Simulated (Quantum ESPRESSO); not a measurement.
```cif
data_li
_symmetry_space_group_name_H-M 'Im-3m'
_symmetry_Int_Tables_number 229
_cell_length_a 3.3647
_cell_length_b 3.3647
_cell_length_c 3.3647
_cell_angle_alpha 90.000
_cell_angle_beta 90.000
_cell_angle_gamma 90.000
_cell_volume 38.09
loop_
_atom_site_label
_atom_site_type_symbol
_atom_site_symmetry_multiplicity
_atom_site_Wyckoff_symbol
_atom_site_fract_x
_atom_site_fract_y
_atom_site_fract_z
_atom_site_occupancy
Li1 Li 2 a 0.00000 0.00000 0.00000 1
_calc_subject 'Lithium (Im-3m): from the cell to the phonon bands'
_calc_method 'DFT LDA, scalar-relativistic, plane waves, PseudoDojo norm-conserving pseudopotentials'
_calc_program 'Quantum ESPRESSO 7.5'
_calc_settings_of_one_run 'cutoff 81 Ry, 16×16×16 k-mesh, Marzari-Vanderbilt occupations, smearing width 0.02 Ry, response threshold 1.00e-18, 4×4×4 q-mesh'
_calc_notes 'These are harmonic frequencies at zero temperature: anharmonic shifts and linewidths and thermal expansion are left out. In a metal the frequencies hang on the k mesh and the smearing, most of all near Kohn anomalies.'
_calc_space_group_after_relaxation 'Im-3m'
_calc_volume_per_atom '19.0 Å³'
_calc_q_mesh '4×4×4'
_calc_lowest_mode_on_the_q_mesh_acoustic_ones_at_the_zone_centre_apart '32.9 cm⁻¹'
_calc_imaginary_modes_on_the_q_mesh 'none'
```

Wall times in the study that this comes from, which may hold more runs than are used here (LDA, Li, 1 atom), on shared hosts:

| program | run | k-mesh | cutoff | q-mesh | hardware | runs | wall time |
| --- | --- | --- | --- | --- | --- | --- | --- |
| Quantum ESPRESSO's pw.x | SCF | 8×8×8 | 81 Ry | – | 4 MPI ranks of Arm Neoverse V1 | 1 | 1.6 s |
| Quantum ESPRESSO's pw.x | cell relaxation | 14×14×14 | 97 Ry | – | 4 MPI ranks of Arm Neoverse V1 | 1 | 27 s |
| Quantum ESPRESSO's pw.x | SCF | 16×16×16 | 81 Ry | – | 4 MPI ranks of Arm Neoverse V1 | 1 | 3.4 s |
| Quantum ESPRESSO's ph.x | phonons by linear response | 16×16×16 | 81 Ry | 4×4×4 | 4 MPI ranks of Arm Neoverse V1 | 1 | 8 min |
| Quantum ESPRESSO's q2r.x | real-space force constants | 16×16×16 | 81 Ry | 4×4×4 | 1 thread of Arm Neoverse V1 | 1 | 0.46 s |
| Quantum ESPRESSO's matdyn.x | phonon dispersion | 16×16×16 | 81 Ry | 4×4×4 | 1 thread of Arm Neoverse V1 | 2 | 0.46 s each |
| Quantum ESPRESSO's matdyn.x | phonon density of states | 16×16×16 | 81 Ry | 4×4×4 | 1 thread of Arm Neoverse V1 | 1 | 2.1 s |

Each time is that of one step. Some steps read the files of earlier runs, which need not all be listed here.

[Host names and launcher messages were left out of these logs when they were recorded.]

[Logs are printed without paths, hosts, clocks, repeated set-up lines and the standing remarks that a program may print on its own settings, such as how far it seeks lower states.]

[Hosts, paths, dates, database ids (printed as entryN), source tags and the programs' standing remarks are cut or masked in the printed files.]
